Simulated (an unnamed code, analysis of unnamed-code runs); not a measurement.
# Cost and accuracy of the excitation energy of V_O in Na₂WO₄ (Fd-3m)

How far must the settings be pushed before the excitation energy of V_O (+1) in Na₂WO₄ (Fd-3m) settles, and what does each step cost?

Plane-wave PAW DFT in the unnamed code at the zone centre of each supercell. One electron is moved between two levels of one spin (ΔSCF); ground and excited state are relaxed, and both are solved on the line between the minima. Times come from shared hosts of several kinds and count the ground-state single point, the excited relaxation and the points of the line. These are calculated values, not measurements.

The space group named is that of the starting entry; the relaxed host can have a higher one. The structures are local minima reached from one kind of start; other sites or distortions can lie lower, and none is compared here.

**1. Plane-wave cutoff**

The host’s cell is kept, and all else is run anew at each cutoff; differences of energies settle sooner than total energies. 56 host atoms, PBEsol.

```csv
cutoff (eV),relaxed energy (eV),up (eV),down (eV),ΔQ (amu½ Å),S,wall time × threads,note
420,2.424,2.721,2.165,2.96,15.76,"11 min × 4, 18 points",
520,2.424,2.722,2.165,2.97,15.79,"3.4 min × 4, 18 points",
700,2.424,2.722,2.165,2.97,15.62,"6 min × 4, 16 points",
```

Against the cutoff it is within about 0.02 eV of the last value from 420 eV on. The lowest cutoff compared, 420 eV, is off by 0.000 eV.

**2. Functional**

Each functional has its own host cell and relaxed structures. 56 host atoms. r2SCAN runs at 500 eV.

```csv
functional,relaxed energy (eV),up (eV),down (eV),ΔQ (amu½ Å),S,wall time × threads,note
LDA,2.354,2.644,2.104,2.74,14.30,"2.1 min × 4, 16 points",
PBEsol,2.424,2.721,2.165,2.96,15.76,"11 min × 4, 18 points",
r2SCAN,2.671,2.953,2.404,2.87,15.30,"7.8 min × 4, 16 points",
```

The functionals span 0.317 eV, from LDA (2.354) to r2SCAN (2.671).

**3. Other functionals on fixed structures**

Single points at the two structures of PBEsol, in ground and excited state; exact exchange opens the gap and costs far more. The moved electron is shared over degenerate levels; with such half-filled levels exact exchange adds an error of its own, which is not taken out, so the hybrids' shifts are not those of a whole electron in one level.

```csv
functional,relaxed energy (eV),up (eV),down (eV),time a point,note
PBEsol,2.424,2.721,2.165,4.5 s,
HSE06,2.930,3.111,2.557,72 s,
PBE0,3.132,3.313,2.758,70 s,
```

Against PBEsol, HSE06 shifts it by +0.51 eV at 16 times the time a point and PBE0 shifts it by +0.71 eV at 16 times the time a point.

**4. Outcome**

| Item | Value |
| --- | --- |
| spread over the cutoffs | 0.000 eV |
| spread over these functionals | 0.317 eV |
| excitation energy, HSE06 on fixed structures | 2.93 eV |
| excitation energy, PBE0 on fixed structures | 3.13 eV |

In words: Among the rows shown, the excitation energy spans, largest first: exact exchange (0.708 eV), the local or semilocal functional (0.317 eV) and the cutoff (0.000 eV). Each range rests on a few rows, one of which can set it, so near ranges are not ranked by this. S is the Huang–Rhys factor of the ground-state curve, from a fit with one mode; it is left blank where a test flagged a change of state along the line, and that test can miss small changes or flag harmless ones. The moved electron or hole is spread over degenerate levels with fractional occupations, so the state is no single determinant, and the hybrids' values, where shown, carry an error from the half filling. No multiplets, no spin–orbit coupling. The electron or hole is shared over close levels, which can leave out a Jahn–Teller relaxation onto one of them. 2 more set-ups of this series ran and are not shown (cutoff 280, cutoff 340): failed, did not pass the tests of state used here, repeated a row, stood alone in its kind, or finished and is held back. With them the ranges can be wider and the order can change.

Wall times in the study that this comes from, which may hold more runs than are used here (unnamed code), on shared hosts:

| run | level | formula | atoms | charge | k-mesh | cutoff | hardware | runs | wall time |
| --- | --- | --- | --- | --- | --- | --- | --- | --- | --- |
| DFPT phonons | PBEsol | Na2WO4 | 14 | 0 | 5×5×5 | 420 eV | 8 threads of Arm Neoverse V2 | 1 | 94 s |
| cell relaxation | PBEsol | Na2WO4 | 14 | 0 | 5×5×5 | 420 eV | 16 threads of Arm Neoverse N1 | 1 | 6.6 s |
| SCF | PBEsol | Na2WO4 | 14 to 56 | 0 | 1×1×1 to 5×5×5 | 520 eV | 4 threads of Intel Xeon 6975P-C (Granite Rapids) | 3 | 1.2 to 4.6 s each |
| relaxation of atoms | PBEsol | Na2WO4 | 56 | 0 | 1×1×1 | 520 eV | 4 threads of Intel Xeon 6975P-C (Granite Rapids) | 3 | 4 to 12 s each |
| relaxation of atoms | PBEsol, spin-polarised | Na16W8O31 | 55 | +1 | 1×1×1 | 520 eV | 4 threads of Intel Xeon 6975P-C (Granite Rapids) | 1 | 34 s |
| SCF and fields at the nuclei, from a saved state | PBEsol, spin-polarised | Na16W8O31 | 55 | +1 | 1×1×1 | 520 eV | 4 threads of Intel Xeon 6975P-C (Granite Rapids) | 1 | 9.5 s |
| SCF, from a saved state | PBEsol | Na16W8O31 | 55 | 0 | 1×1×1 | 520 eV | 4 threads of Intel Xeon 6975P-C (Granite Rapids) | 1 | 4.5 s |
| write-host-input (post-processing) | PBEsol | Na2WO4 | 14 | 0 | – | – | 4 threads of Intel Xeon 6975P-C (Granite Rapids) | 1 | 0.64 s |
| SCF and bands | PBEsol | Na2WO4 | 14 | 0 | 5×5×5 | 520 eV | 4 threads of Intel Xeon 6975P-C (Granite Rapids) | 1 | 3.8 s |
| place-levels (post-processing) | PBEsol | Na16W8O31 | 55 | 0 | – | – | 4 threads of Intel Xeon 6975P-C (Granite Rapids) | 1 | 0.13 s |
| SCF, from a saved state | PBEsol, spin-polarised | Na16W8O31 | 55 | +1 | 1×1×1 | 520 eV | 4 threads of Intel Xeon 6975P-C (Granite Rapids) | 20 | 2.4 to 14 s each |
| relaxation of atoms, from a saved state | PBEsol, spin-polarised | Na16W8O31 | 55 | +1 | 1×1×1 | 520 eV | 4 threads of Intel Xeon 6975P-C (Granite Rapids) | 1 | 33 s |
| SCF | PBEsol | Na2WO4 | 14 to 56 | 0 | 1×1×1 to 5×5×5 | 700 eV | 4 threads of Intel Xeon Platinum 8488C (Sapphire Rapids) | 3 | 2.2 to 8.2 s each |
| relaxation of atoms | PBEsol | Na2WO4 | 56 | 0 | 1×1×1 | 700 eV | 4 threads of Intel Xeon Platinum 8488C (Sapphire Rapids) | 3 | 7.1 to 22 s each |
| relaxation of atoms | PBEsol, spin-polarised | Na16W8O31 | 55 | +1 | 1×1×1 | 700 eV | 4 threads of Intel Xeon Platinum 8488C (Sapphire Rapids) | 1 | 62 s |
| write-host-input (post-processing) | PBEsol | Na2WO4 | 14 | 0 | – | – | 4 threads of Intel Xeon Platinum 8488C (Sapphire Rapids) | 2 | 0.6 to 0.84 s each |
| SCF and fields at the nuclei, from a saved state | PBEsol, spin-polarised | Na16W8O31 | 55 | +1 | 1×1×1 | 700 eV | 4 threads of Intel Xeon Platinum 8488C (Sapphire Rapids) | 1 | 15 s |
| SCF, from a saved state | PBEsol | Na16W8O31 | 55 | 0 | 1×1×1 | 700 eV | 4 threads of Intel Xeon Platinum 8488C (Sapphire Rapids) | 1 | 7.8 s |
| SCF and bands | PBEsol | Na2WO4 | 14 | 0 | 5×5×5 | 700 eV | 4 threads of Intel Xeon Platinum 8488C (Sapphire Rapids) | 1 | 7.4 s |
| place-levels (post-processing) | PBEsol | Na16W8O31 | 55 | 0 | – | – | 4 threads of Intel Xeon Platinum 8488C (Sapphire Rapids) | 1 | 0.16 s |
| SCF, from a saved state | PBEsol, spin-polarised | Na16W8O31 | 55 | +1 | 1×1×1 | 700 eV | 4 threads of Intel Xeon Platinum 8488C (Sapphire Rapids) | 18 | 4.4 to 27 s each |
| relaxation of atoms, from a saved state | PBEsol, spin-polarised | Na16W8O31 | 55 | +1 | 1×1×1 | 700 eV | 4 threads of Intel Xeon Platinum 8488C (Sapphire Rapids) | 1 | 69 s |
| relaxation of atoms | PBEsol, spin-polarised | Na16W8O31 | 55 | +1 | 1×1×1 | 420 eV | 4 threads of Arm Neoverse N1 | 1 | 1.7 min |
| write-host-input (post-processing) | PBEsol | Na2WO4 | 14 | 0 | – | – | 4 threads of Arm Neoverse N1 | 2 | 1.2 to 1.5 s each |
| relaxation of atoms | PBEsol | Na2WO4 | 56 | 0 | 1×1×1 | 420 eV | 4 threads of Arm Neoverse N1 | 1 | 21 s |
| SCF and fields at the nuclei, from a saved state | PBEsol, spin-polarised | Na16W8O31 | 55 | +1 | 1×1×1 | 420 eV | 4 threads of Arm Neoverse N1 | 1 | 24 s |
| SCF, from a saved state | PBEsol | Na16W8O31 | 55 | 0 | 1×1×1 | 420 eV | 4 threads of Arm Neoverse N1 | 1 | 12 s |
| SCF | PBEsol | Na2WO4 | 56 | 0 | 1×1×1 | 420 eV | 4 threads of Arm Neoverse N1 | 1 | 15 s |
| SCF and bands | PBEsol | Na2WO4 | 14 | 0 | 5×5×5 | 420 eV | 4 threads of Arm Neoverse N1 | 1 | 10 s |
| place-levels (post-processing) | PBEsol | Na16W8O31 | 55 | 0 | – | – | 4 threads of Arm Neoverse N1 | 1 | 0.29 s |
| SCF, from a saved state | PBEsol, spin-polarised | Na16W8O31 | 55 | +1 | 1×1×1 | 420 eV | 4 threads of Arm Neoverse N1 | 20 | 7.5 to 44 s each |
| relaxation of atoms, from a saved state | PBEsol, spin-polarised | Na16W8O31 | 55 | +1 | 1×1×1 | 420 eV | 4 threads of Arm Neoverse N1 | 1 | 1.8 min |
| SCF | PBEsol | Na2WO4 | 14 to 56 | 0 | 1×1×1 to 5×5×5 | 420 eV | 4 threads of Arm Neoverse V1 | 2 | 1.8 to 3.9 s each |
| relaxation of atoms | PBEsol | Na2WO4 | 56 | 0 | 1×1×1 | 420 eV | 4 threads of Arm Neoverse V1 | 1 | 21 s |
| relaxation of atoms | PBEsol, spin-polarised | Na16W8O31 | 55 | +1 | 1×1×1 | 420 eV | 4 threads of AMD EPYC 9R45 (Zen 5) | 1 | 19 s |
| write-host-input (post-processing) | PBEsol | Na2WO4 | 14 | 0 | – | – | 4 threads of AMD EPYC 9R45 (Zen 5) | 2 | 0.38 to 0.52 s each |
| relaxation of atoms | PBEsol | Na2WO4 | 56 | 0 | 1×1×1 | 420 eV | 4 threads of AMD EPYC 9R45 (Zen 5) | 1 | 3.7 s |
| SCF and fields at the nuclei, from a saved state | PBEsol, spin-polarised | Na16W8O31 | 55 | +1 | 1×1×1 | 420 eV | 4 threads of AMD EPYC 9R45 (Zen 5) | 1 | 6.3 s |
| SCF, from a saved state | PBEsol | Na16W8O31 | 55 | 0 | 1×1×1 | 420 eV | 4 threads of AMD EPYC 9R45 (Zen 5) | 1 | 2.7 s |
| SCF | PBEsol | Na2WO4 | 56 | 0 | 1×1×1 | 420 eV | 4 threads of AMD EPYC 9R45 (Zen 5) | 1 | 2.6 s |
| SCF and bands | PBEsol | Na2WO4 | 14 | 0 | 5×5×5 | 420 eV | 4 threads of AMD EPYC 9R45 (Zen 5) | 1 | 2.2 s |
| place-levels (post-processing) | PBEsol | Na16W8O31 | 55 | 0 | – | – | 4 threads of AMD EPYC 9R45 (Zen 5) | 1 | 0.13 s |
| SCF, from a saved state | PBEsol, spin-polarised | Na16W8O31 | 55 | +1 | 1×1×1 | 420 eV | 4 threads of AMD EPYC 9R45 (Zen 5) | 12 | 1.4 to 7.8 s each |
| relaxation of atoms, from a saved state | PBEsol, spin-polarised | Na16W8O31 | 55 | +1 | 1×1×1 | 420 eV | 4 threads of AMD EPYC 9R45 (Zen 5) | 1 | 19 s |
| SCF, from a saved state | HSE06, spin-polarised | Na16W8O31 | 55 | +1 | 1×1×1 | 420 eV | 4 threads of AMD EPYC 9R45 (Zen 5) | 4 | 60 to 85 s each |
| SCF, from a saved state | PBE0, spin-polarised | Na16W8O31 | 55 | +1 | 1×1×1 | 420 eV | 4 threads of AMD EPYC 9R45 (Zen 5) | 4 | 57 to 81 s each |
| cell relaxation | LDA | Na2WO4 | 14 | 0 | 5×5×5 | 420 eV | 4 threads of Intel Xeon Platinum 8488C (Sapphire Rapids) | 1 | 10 s |
| SCF | LDA | Na2WO4 | 14 to 56 | 0 | 1×1×1 to 5×5×5 | 420 eV | 4 threads of Intel Xeon Platinum 8488C (Sapphire Rapids) | 2 | 1.3 to 2.4 s each |
| relaxation of atoms | LDA | Na2WO4 | 56 | 0 | 1×1×1 | 420 eV | 4 threads of Intel Xeon Platinum 8488C (Sapphire Rapids) | 1 | 9.1 s |
| relaxation of atoms | LDA, spin-polarised | Na16W8O31 | 55 | +1 | 1×1×1 | 420 eV | 4 threads of Intel Xeon 6975P-C (Granite Rapids) | 1 | 24 s |
| write-host-input (post-processing) | LDA | Na2WO4 | 14 | 0 | – | – | 4 threads of Intel Xeon 6975P-C (Granite Rapids) | 2 | 0.46 to 0.65 s each |
| relaxation of atoms | LDA | Na2WO4 | 56 | 0 | 1×1×1 | 420 eV | 4 threads of Intel Xeon 6975P-C (Granite Rapids) | 1 | 4.4 s |
| SCF and fields at the nuclei | LDA, spin-polarised | Na16W8O31 | 55 | +1 | 1×1×1 | 420 eV | 4 threads of Intel Xeon 6975P-C (Granite Rapids) | 1 | 13 s |
| SCF | LDA | Na16W8O31; Na2WO4 | 55 to 56 | 0 | 1×1×1 | 420 eV | 4 threads of Intel Xeon 6975P-C (Granite Rapids) | 2 | 3 to 3.4 s each |
| SCF and bands | LDA | Na2WO4 | 14 | 0 | 6×6×6 | 420 eV | 4 threads of Intel Xeon 6975P-C (Granite Rapids) | 1 | 3.7 s |
| place-levels (post-processing) | LDA | Na16W8O31 | 55 | 0 | – | – | 4 threads of Intel Xeon 6975P-C (Granite Rapids) | 1 | 0.13 s |
| SCF, from a saved state | LDA, spin-polarised | Na16W8O31 | 55 | +1 | 1×1×1 | 420 eV | 4 threads of Intel Xeon 6975P-C (Granite Rapids) | 18 | 1.7 to 8.8 s each |
| relaxation of atoms, from a saved state | LDA, spin-polarised | Na16W8O31 | 55 | +1 | 1×1×1 | 420 eV | 4 threads of Intel Xeon 6975P-C (Granite Rapids) | 1 | 25 s |
| cell relaxation | r2SCAN | Na2WO4 | 14 | 0 | 5×5×5 | 500 eV | 4 threads of Intel Xeon Platinum 8488C (Sapphire Rapids) | 1 | 9.4 s |
| SCF | r2SCAN | Na2WO4 | 14 to 56 | 0 | 1×1×1 to 5×5×5 | 500 eV | 4 threads of Intel Xeon Platinum 8488C (Sapphire Rapids) | 3 | 2 to 7.3 s each |
| relaxation of atoms | r2SCAN | Na2WO4 | 56 | 0 | 1×1×1 | 500 eV | 4 threads of Intel Xeon Platinum 8488C (Sapphire Rapids) | 3 | 8 to 26 s each |
| relaxation of atoms | r2SCAN, spin-polarised | Na16W8O31 | 55 | +1 | 1×1×1 | 500 eV | 4 threads of Intel Xeon Platinum 8488C (Sapphire Rapids) | 1 | 89 s |
| write-host-input (post-processing) | r2SCAN | Na2WO4 | 14 | 0 | – | – | 4 threads of Intel Xeon Platinum 8488C (Sapphire Rapids) | 2 | 0.67 to 0.88 s each |
| SCF and fields at the nuclei, from a saved state | r2SCAN, spin-polarised | Na16W8O31 | 55 | +1 | 1×1×1 | 500 eV | 4 threads of Intel Xeon Platinum 8488C (Sapphire Rapids) | 1 | 17 s |
| SCF, from a saved state | r2SCAN | Na16W8O31 | 55 | 0 | 1×1×1 | 500 eV | 4 threads of Intel Xeon Platinum 8488C (Sapphire Rapids) | 1 | 8.6 s |
| SCF and bands | r2SCAN | Na2WO4 | 14 | 0 | 5×5×5 | 500 eV | 4 threads of Intel Xeon Platinum 8488C (Sapphire Rapids) | 1 | 8.4 s |
| place-levels (post-processing) | r2SCAN | Na16W8O31 | 55 | 0 | – | – | 4 threads of Intel Xeon Platinum 8488C (Sapphire Rapids) | 1 | 0.17 s |
| SCF, from a saved state | r2SCAN, spin-polarised | Na16W8O31 | 55 | +1 | 1×1×1 | 500 eV | 4 threads of Intel Xeon Platinum 8488C (Sapphire Rapids) | 18 | 4.9 to 35 s each |
| relaxation of atoms, from a saved state | r2SCAN, spin-polarised | Na16W8O31 | 55 | +1 | 1×1×1 | 500 eV | 4 threads of Intel Xeon Platinum 8488C (Sapphire Rapids) | 1 | 89 s |

Each time is that of one step. Some steps read the files of earlier runs, which need not all be listed here.

[Logs are printed without paths, hosts, clocks, repeated set-up lines and the standing remarks that a program may print on its own settings, such as how far it seeks lower states.]

[Hosts, paths, dates, database ids (printed as entryN), source tags and the programs' standing remarks are cut or masked in the printed files.]
